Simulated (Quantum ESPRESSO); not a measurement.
**BeS: deformation potentials from strained cells**

What does a small strain do to the gap and valleys of BeS? The cell was relaxed beforehand at this level; its volume lies 3.3 % under that of the starting entry.

Method: DFT LDA, scalar-relativistic, plane waves, PseudoDojo norm-conserving pseudopotentials, in Quantum ESPRESSO 7.5.

Most raw output is cut from this account.

The database entry behind the starting cell differs from later determinations by our own check (0.1 to 0.3 % short, probably kX units), so it need not match the best structure at ambient conditions.

## (1) The structure

The structure is cubic, space group F-43m (No. 216). The conventional cell has a = 4.796 Å, b = 4.796 Å, c = 4.796 Å, α = 90.00°, β = 90.00°, γ = 90.00°. Nearest to Be lie 4 S at 2.08 Å. Nearest to S lie 4 Be at 2.08 Å. Farther neighbours and most contacts between anions are not listed.

Structure file:

```cif
data_structure
_symmetry_space_group_name_H-M 'P 1'
_symmetry_Int_Tables_number 1
_cell_length_a 3.3911
_cell_length_b 3.3911
_cell_length_c 3.3911
_cell_angle_alpha 60.000
_cell_angle_beta 60.000
_cell_angle_gamma 60.000
_cell_volume 27.57
loop_
_atom_site_label
_atom_site_type_symbol
_atom_site_fract_x
_atom_site_fract_y
_atom_site_fract_z
_atom_site_occupancy
Be1 Be 0.00000 0.00000 0.00000 1
S2 S 0.25000 0.25000 0.25000 1
```

## (2) Ground state

The self-consistent density of the unstrained cell, on which its band runs build.

The input, scf.in:

```
&control
   calculation = 'scf'
   prefix = 'x'
   outdir = './tmp'
   pseudo_dir = './pseudo'
   tprnfor = .true.
   tstress = .true.
/
&system
   ibrav = 0
   nat = 2
   ntyp = 2
   ecutwfc = 88.0
   occupations = 'fixed'
   nbnd = 7
/
&electrons
   conv_thr = 1.0d-12
   mixing_beta = 0.7
   electron_maxstep = 100
/
ATOMIC_SPECIES
 Be      9.0122  Be.upf
 S      32.0600  S.upf
CELL_PARAMETERS angstrom
     0.000000000    2.397874952    2.397874952
     2.397874952    0.000000000    2.397874952
     2.397874952    2.397874952    0.000000000
ATOMIC_POSITIONS crystal
 Be     0.000000000   0.000000000   0.000000000
 S      0.250000000   0.250000000   0.250000000
K_POINTS automatic
 8 8 8 0 0 0
```

Command:

```
$ OMP_NUM_THREADS=1 mpirun -n 4 pw.x -nk 4 -in scf.in > scf.out
```

It took 3.7 s on 4 MPI ranks of Arm Neoverse V2, shared host; peak memory 0.08 GiB; 14 s of CPU time.

Numbers from this step:

* free energy: -679.5018 eV
* energy per atom: -339.7509 eV
* volume per atom: 13.79 Å³
* pressure: -0.008 GPa
* gap on the ground-state mesh: 2.831 eV

At this level the gap is 2.83 eV on the k-mesh of the self-consistent run, which can miss the band edges.

## (3) Effective masses

The curvature is taken from levels at small steps around each extremum, in 13 directions and at two step lengths.

The input, bands.in:

```
&control
  verbosity = 'high'
   calculation = 'bands'
   prefix = 'x'
   outdir = './tmp'
   pseudo_dir = './pseudo'
/
&system
  nbnd = 13
   ibrav = 0
   nat = 2
   ntyp = 2
   ecutwfc = 88.0
   occupations = 'fixed'
/
&electrons
  diago_full_acc = .true.
  diago_thr_init = 1.0d-9
   conv_thr = 1.0d-12
   mixing_beta = 0.7
   electron_maxstep = 100
/
ATOMIC_SPECIES
 Be      9.0122  Be.upf
 S      32.0600  S.upf
CELL_PARAMETERS angstrom
     0.000000000    2.397874952    2.397874952
     2.397874952    0.000000000    2.397874952
     2.397874952    2.397874952    0.000000000
ATOMIC_POSITIONS crystal
 Be     0.000000000   0.000000000   0.000000000
 S      0.250000000   0.250000000   0.250000000
K_POINTS crystal
 106
   0.000000000 -0.500000000 -0.500000000 1
   0.000000000 -0.484734654 -0.484734654 1
   0.015265346 -0.500000000 -0.484734654 1
   0.015265346 -0.484734654 -0.500000000 1
   0.010794230 -0.489205770 -0.478411541 1
  -0.010794230 -0.489205770 -0.500000000 1
   0.010794230 -0.478411541 -0.489205770 1
  -0.010794230 -0.500000000 -0.489205770 1
      [... 98 more points cut here ...]
```

Command:

```
$ OMP_NUM_THREADS=1 mpirun -n 4 pw.x -nk 4 -in bands.in > bands.out
```

Run time: 11 s. Hardware: 4 MPI ranks; peak memory 0.08 GiB.

This step gave:

| Property | Result |
| --- | --- |
| gap | 2.830 eV |
| least direct gap at the extrema | 5.511 eV |

Principal masses from central differences at 0.008 and 0.03 1/Å; none where several bands meet, where no mass tensor could be fitted or where the gap at the point is too small for a parabola; 0.04 and 0.08 1/Å away from Γ, extrapolated to zero step, since the plane-wave count jumps with k. Band extrema:

| band | point | k1 | k2 | k3 | valleys in the zone | degeneracy | E - E_VBM (eV) | direct gap there (eV) | m1 (m_e) | m2 (m_e) | m3 (m_e) | DOS mass of one valley (m_e) | conductivity mass (m_e) | non-parabolicity (1/eV) |
| --- | --- | --- | --- | --- | --- | --- | --- | --- | --- | --- | --- | --- | --- | --- |
| conduction | X | 0 | 0.5 | 0.5 | 3 | 1 | 2.83 | 5.62 | 0.276 | 0.276 | 0.796 | 0.393 | 0.353 | - |
| valence | Γ | 0 | 0 | 0 | 1 | 3 | 0 | 5.511 | - | - | - | - | - | - |

The refined gap is 2.830 eV, within a few meV of the value on the ground-state mesh. The valence top is threefold here, which spin–orbit coupling would split.

## (4) Ground state of the strained cell: uniform, +1 %

Uniform scaling of the cell gives the volume potentials and the stiffness against it.

The cell differs from the one that the last finished run ended in (a 3.391 → 3.425 Å, b 3.391 → 3.425 Å, c 3.391 → 3.425 Å).

scf.in, as its differences from that of step 2:

```diff
@@ -17,3 +17,3 @@
 &electrons
-   conv_thr = 1.0d-12
+   conv_thr = 1.0d-10
    mixing_beta = 0.7
@@ -25,5 +25,5 @@
 CELL_PARAMETERS angstrom
-     0.000000000    2.397874952    2.397874952
-     2.397874952    0.000000000    2.397874952
-     2.397874952    2.397874952    0.000000000
+     0.000000000    2.421853702    2.421853702
+     2.421853702    0.000000000    2.421853702
+     2.421853702    2.421853702    0.000000000
 ATOMIC_POSITIONS crystal
@@ -32,2 +32,2 @@
 K_POINTS automatic
- 8 8 8 0 0 0
+ 6 6 6 0 0 0
```

Command:

```
$ OMP_NUM_THREADS=1 mpirun -n 4 pw.x -nk 4 -in scf.in > scf.out
```

It took 2.1 s on 4 MPI ranks; peak memory 0.26 GiB.

A gap read on the k-mesh alone can miss the band edges.

## (5) Strained cell: uniform, +1 %

The levels at the band extrema in this cell.

The input, bands.in:

```
&control
  verbosity = 'high'
   calculation = 'bands'
   prefix = 'x'
   outdir = './tmp'
   pseudo_dir = './pseudo'
/
&system
  nbnd = 13
   ibrav = 0
   nat = 2
   ntyp = 2
   ecutwfc = 88.0
   occupations = 'fixed'
/
&electrons
  diago_full_acc = .true.
  diago_thr_init = 1.0d-9
   conv_thr = 1.0d-10
   mixing_beta = 0.7
   electron_maxstep = 100
/
ATOMIC_SPECIES
 Be      9.0122  Be.upf
 S      32.0600  S.upf
CELL_PARAMETERS angstrom
     0.000000000    2.421853702    2.421853702
     2.421853702    0.000000000    2.421853702
     2.421853702    2.421853702    0.000000000
ATOMIC_POSITIONS crystal
 Be     0.000000000   0.000000000   0.000000000
 S      0.250000000   0.250000000   0.250000000
K_POINTS crystal
 4
   0.000000000  0.500000000  0.500000000 1
   0.500000000  0.000000000  0.500000000 1
   0.500000000  0.500000000  0.000000000 1
   0.000000000  0.000000000  0.000000000 1
```

Command:

```
$ OMP_NUM_THREADS=1 mpirun -n 4 pw.x -nk 4 -in bands.in > bands.out
```

The job ended after 1.1 s (4 MPI ranks; peak memory 0.26 GiB).

From the highest filled level of the list; bands 1 to 5 are filled. Levels at the listed points:

| k1 | k2 | k3 | band 3 (eV) | band 4 (eV) | band 5 (eV) | band 6 (eV) | band 7 (eV) | band 8 (eV) |
| --- | --- | --- | --- | --- | --- | --- | --- | --- |
| 0 | 0.5 | 0.5 | -5.054 | -2.684 | -2.684 | 2.894 | 4.789 | 12.58 |
| 0.5 | 0 | 0.5 | -5.054 | -2.684 | -2.684 | 2.894 | 4.789 | 12.58 |
| 0.5 | 0.5 | 0 | -5.054 | -2.684 | -2.684 | 2.894 | 4.789 | 12.58 |
| 0 | 0 | 0 | 0 | 0 | 0 | 5.525 | 5.525 | 5.525 |

## (6) Ground state of the strained cell: uniform, -1 %

The opposite sign, so that central differences cancel the even orders.

The cell differs from the one that the last finished run ended in (a 3.425 → 3.357 Å, b 3.425 → 3.357 Å, c 3.425 → 3.357 Å).

scf.in, as its differences from that of step 4:

```diff
@@ -25,5 +25,5 @@
 CELL_PARAMETERS angstrom
-     0.000000000    2.421853702    2.421853702
-     2.421853702    0.000000000    2.421853702
-     2.421853702    2.421853702    0.000000000
+     0.000000000    2.373896202    2.373896202
+     2.373896202    0.000000000    2.373896202
+     2.373896202    2.373896202    0.000000000
 ATOMIC_POSITIONS crystal
```

Command:

```
$ OMP_NUM_THREADS=1 mpirun -n 4 pw.x -nk 4 -in scf.in > scf.out
```

Run time: 2 s. Hardware: 4 MPI ranks; peak memory 0.26 GiB.

The run ends at a pressure of 3.30 GPa.

## (7) Strained cell: uniform, -1 %

bands.in, as its differences from that of step 5:

```diff
@@ -26,5 +26,5 @@
 CELL_PARAMETERS angstrom
-     0.000000000    2.421853702    2.421853702
-     2.421853702    0.000000000    2.421853702
-     2.421853702    2.421853702    0.000000000
+     0.000000000    2.373896202    2.373896202
+     2.373896202    0.000000000    2.373896202
+     2.373896202    2.373896202    0.000000000
 ATOMIC_POSITIONS crystal
```

Command:

```
$ OMP_NUM_THREADS=1 mpirun -n 4 pw.x -nk 4 -in bands.in > bands.out
```

It took 1.2 s on 4 MPI ranks; peak memory 0.26 GiB.

From the highest filled level of the list; bands 1 to 5 are filled. Levels at the listed points:

| k1 | k2 | k3 | band 3 (eV) | band 4 (eV) | band 5 (eV) | band 6 (eV) | band 7 (eV) | band 8 (eV) |
| --- | --- | --- | --- | --- | --- | --- | --- | --- |
| 0 | 0.5 | 0.5 | -5.367 | -2.9 | -2.9 | 2.759 | 4.732 | 13.05 |
| 0.5 | 0 | 0.5 | -5.367 | -2.9 | -2.9 | 2.759 | 4.732 | 13.05 |
| 0.5 | 0.5 | 0 | -5.367 | -2.9 | -2.9 | 2.759 | 4.732 | 13.05 |
| 0 | 0 | 0 | 0 | 0 | 0 | 5.491 | 5.491 | 5.491 |

## (8) Ground state of the strained cell: along z, +1 %

A stretch along z lowers the symmetry: it can split degenerate edges and shift valleys on the z axis against those on x and y.

The cell differs from the one that the last finished run ended in (a 3.357 → 3.408 Å, b 3.357 → 3.408 Å, c 3.357 → 3.391 Å, γ 60.0 → 59.7°).

scf.in, as its differences from that of step 6:

```diff
@@ -25,5 +25,5 @@
 CELL_PARAMETERS angstrom
-     0.000000000    2.373896202    2.373896202
-     2.373896202    0.000000000    2.373896202
-     2.373896202    2.373896202    0.000000000
+     0.000000000    2.397874952    2.421853702
+     2.397874952    0.000000000    2.421853702
+     2.397874952    2.397874952    0.000000000
 ATOMIC_POSITIONS crystal
```

Command:

```
$ OMP_NUM_THREADS=1 mpirun -n 4 pw.x -nk 4 -in scf.in > scf.out
```

Run time: 3.4 s. Hardware: 4 MPI ranks; peak memory 0.26 GiB; 13 s of CPU time.

The run ends at a pressure of -0.97 GPa.

## (9) Strained cell: along z, +1 %

bands.in, as its differences from that of step 7:

```diff
@@ -26,5 +26,5 @@
 CELL_PARAMETERS angstrom
-     0.000000000    2.373896202    2.373896202
-     2.373896202    0.000000000    2.373896202
-     2.373896202    2.373896202    0.000000000
+     0.000000000    2.397874952    2.421853702
+     2.397874952    0.000000000    2.421853702
+     2.397874952    2.397874952    0.000000000
 ATOMIC_POSITIONS crystal
```

Command:

```
$ OMP_NUM_THREADS=1 mpirun -n 4 pw.x -nk 4 -in bands.in > bands.out
```

Wall time 1.2 s (4 MPI ranks); peak memory 0.26 GiB.

From the highest filled level of the list; bands 1 to 5 are filled. Levels at the listed points:

| k1 | k2 | k3 | band 3 (eV) | band 4 (eV) | band 5 (eV) | band 6 (eV) | band 7 (eV) | band 8 (eV) |
| --- | --- | --- | --- | --- | --- | --- | --- | --- |
| 0 | 0.5 | 0.5 | -5.151 | -2.807 | -2.791 | 2.806 | 4.723 | 12.68 |
| 0.5 | 0 | 0.5 | -5.151 | -2.807 | -2.791 | 2.806 | 4.723 | 12.68 |
| 0.5 | 0.5 | 0 | -5.221 | -2.718 | -2.718 | 2.887 | 4.816 | 12.71 |
| 0 | 0 | 0 | -0.0557 | 0 | 0 | 5.493 | 5.493 | 5.507 |

## (10) Ground state of the strained cell: along z, -1 %

The same strain reversed: the difference of the two runs gives the linear term.

The cell differs from the one that the last finished run ended in (a 3.408 → 3.374 Å, b 3.408 → 3.374 Å, α 60.2 → 59.8°, β 60.2 → 59.8°, γ 59.7 → 60.3°).

scf.in, as its differences from that of step 8:

```diff
@@ -25,4 +25,4 @@
 CELL_PARAMETERS angstrom
-     0.000000000    2.397874952    2.421853702
-     2.397874952    0.000000000    2.421853702
+     0.000000000    2.397874952    2.373896202
+     2.397874952    0.000000000    2.373896202
      2.397874952    2.397874952    0.000000000
```

Command:

```
$ OMP_NUM_THREADS=1 mpirun -n 4 pw.x -nk 4 -in scf.in > scf.out
```

It took 3.5 s on 4 MPI ranks; peak memory 0.26 GiB.

The run ends at a pressure of 1.08 GPa.

## (11) Strained cell: along z, -1 %

bands.in, as its differences from that of step 9:

```diff
@@ -26,4 +26,4 @@
 CELL_PARAMETERS angstrom
-     0.000000000    2.397874952    2.421853702
-     2.397874952    0.000000000    2.421853702
+     0.000000000    2.397874952    2.373896202
+     2.397874952    0.000000000    2.373896202
      2.397874952    2.397874952    0.000000000
```

Command:

```
$ OMP_NUM_THREADS=1 mpirun -n 4 pw.x -nk 4 -in bands.in > bands.out
```

Run time: 1.2 s. Hardware: 4 MPI ranks; peak memory 0.26 GiB; 4.2 s of CPU time.

From the highest filled level of the list; bands 1 to 5 are filled. Levels at the listed points:

| k1 | k2 | k3 | band 3 (eV) | band 4 (eV) | band 5 (eV) | band 6 (eV) | band 7 (eV) | band 8 (eV) |
| --- | --- | --- | --- | --- | --- | --- | --- | --- |
| 0 | 0.5 | 0.5 | -5.321 | -2.842 | -2.825 | 2.797 | 4.748 | 12.82 |
| 0.5 | 0 | 0.5 | -5.321 | -2.842 | -2.825 | 2.797 | 4.748 | 12.82 |
| 0.5 | 0.5 | 0 | -5.249 | -2.918 | -2.918 | 2.715 | 4.654 | 12.85 |
| 0 | 0 | 0 | -0.055 | -0.055 | 0 | 5.459 | 5.473 | 5.473 |

## (12) Ground state of the strained cell: shear along [111], +1 %

A shear along [111] gives the trigonal potential and C44. The ions follow it, since the sublattices can shift against each other.

The cell differs from the one that the last finished run ended in (a 3.374 → 3.425 Å, b 3.374 → 3.425 Å, c 3.391 → 3.425 Å, α 59.8 → 58.7°, β 59.8 → 58.7°, γ 60.3 → 58.7°).

The input, relax.in:

```
&control
   calculation = 'relax'
   prefix = 'x'
   outdir = './tmp'
   pseudo_dir = './pseudo'
   tprnfor = .true.
   tstress = .true.
   forc_conv_thr = 1.5d-04
   etot_conv_thr = 1.0d-06
   nstep = 40
/
&system
   ibrav = 0
   nat = 2
   ntyp = 2
   ecutwfc = 88.0
   occupations = 'fixed'
   nbnd = 7
/
&electrons
   conv_thr = 1.0d-10
   mixing_beta = 0.7
   electron_maxstep = 100
/
&ions
/
ATOMIC_SPECIES
 Be      9.0122  Be.upf
 S      32.0600  S.upf
CELL_PARAMETERS angstrom
     0.047957499    2.421853702    2.421853702
     2.421853702    0.047957499    2.421853702
     2.421853702    2.421853702    0.047957499
ATOMIC_POSITIONS crystal
 Be     0.000000000   0.000000000   0.000000000
 S      0.250000000   0.250000000   0.250000000
K_POINTS automatic
 6 6 6 0 0 0
```

Command:

```
$ OMP_NUM_THREADS=1 mpirun -n 4 pw.x -nk 4 -in relax.in > relax.out
```

The job ended after 9.8 s (4 MPI ranks; peak memory 0.26 GiB).

The relaxation ends 0.7 meV an atom lower, with a largest force of 1.9e-5 eV/Å.

## (13) Strained cell: shear along [111], +1 %

bands.in, as its differences from that of step 11:

```diff
@@ -26,8 +26,8 @@
 CELL_PARAMETERS angstrom
-     0.000000000    2.397874952    2.373896202
-     2.397874952    0.000000000    2.373896202
-     2.397874952    2.397874952    0.000000000
+     0.047957499    2.421853702    2.421853702
+     2.421853702    0.047957499    2.421853702
+     2.421853702    2.421853702    0.047957499
 ATOMIC_POSITIONS crystal
- Be     0.000000000   0.000000000   0.000000000
- S      0.250000000   0.250000000   0.250000000
+ Be     0.001106574   0.001106574   0.001106574
+ S      0.248893426   0.248893426   0.248893426
 K_POINTS crystal
```

Command:

```
$ OMP_NUM_THREADS=1 mpirun -n 4 pw.x -nk 4 -in bands.in > bands.out
```

It took 1.2 s on 4 MPI ranks; peak memory 0.26 GiB; 4.2 s of CPU time.

From the highest filled level of the list; bands 1 to 5 are filled. Levels at the listed points:

| k1 | k2 | k3 | band 3 (eV) | band 4 (eV) | band 5 (eV) | band 6 (eV) | band 7 (eV) | band 8 (eV) |
| --- | --- | --- | --- | --- | --- | --- | --- | --- |
| 0 | 0.5 | 0.5 | -5.297 | -3.003 | -2.74 | 2.73 | 4.691 | 12.64 |
| 0.5 | 0 | 0.5 | -5.297 | -3.003 | -2.74 | 2.73 | 4.691 | 12.64 |
| 0.5 | 0.5 | 0 | -5.297 | -3.003 | -2.74 | 2.73 | 4.691 | 12.64 |
| 0 | 0 | 0 | -0.2542 | 0 | 0 | 5.04 | 5.561 | 5.561 |

(Part 1 of 2 ends here.)

[Launcher and loader lines and one remark on files are left out of these logs.]

[Logs are printed without paths, hosts, clocks, repeated set-up lines and the standing remarks that a program may print on its own settings, such as how far it seeks lower states.]

[Hosts, paths, dates, database ids (printed as entryN), source tags and the programs' standing remarks are cut or masked in the printed files.]
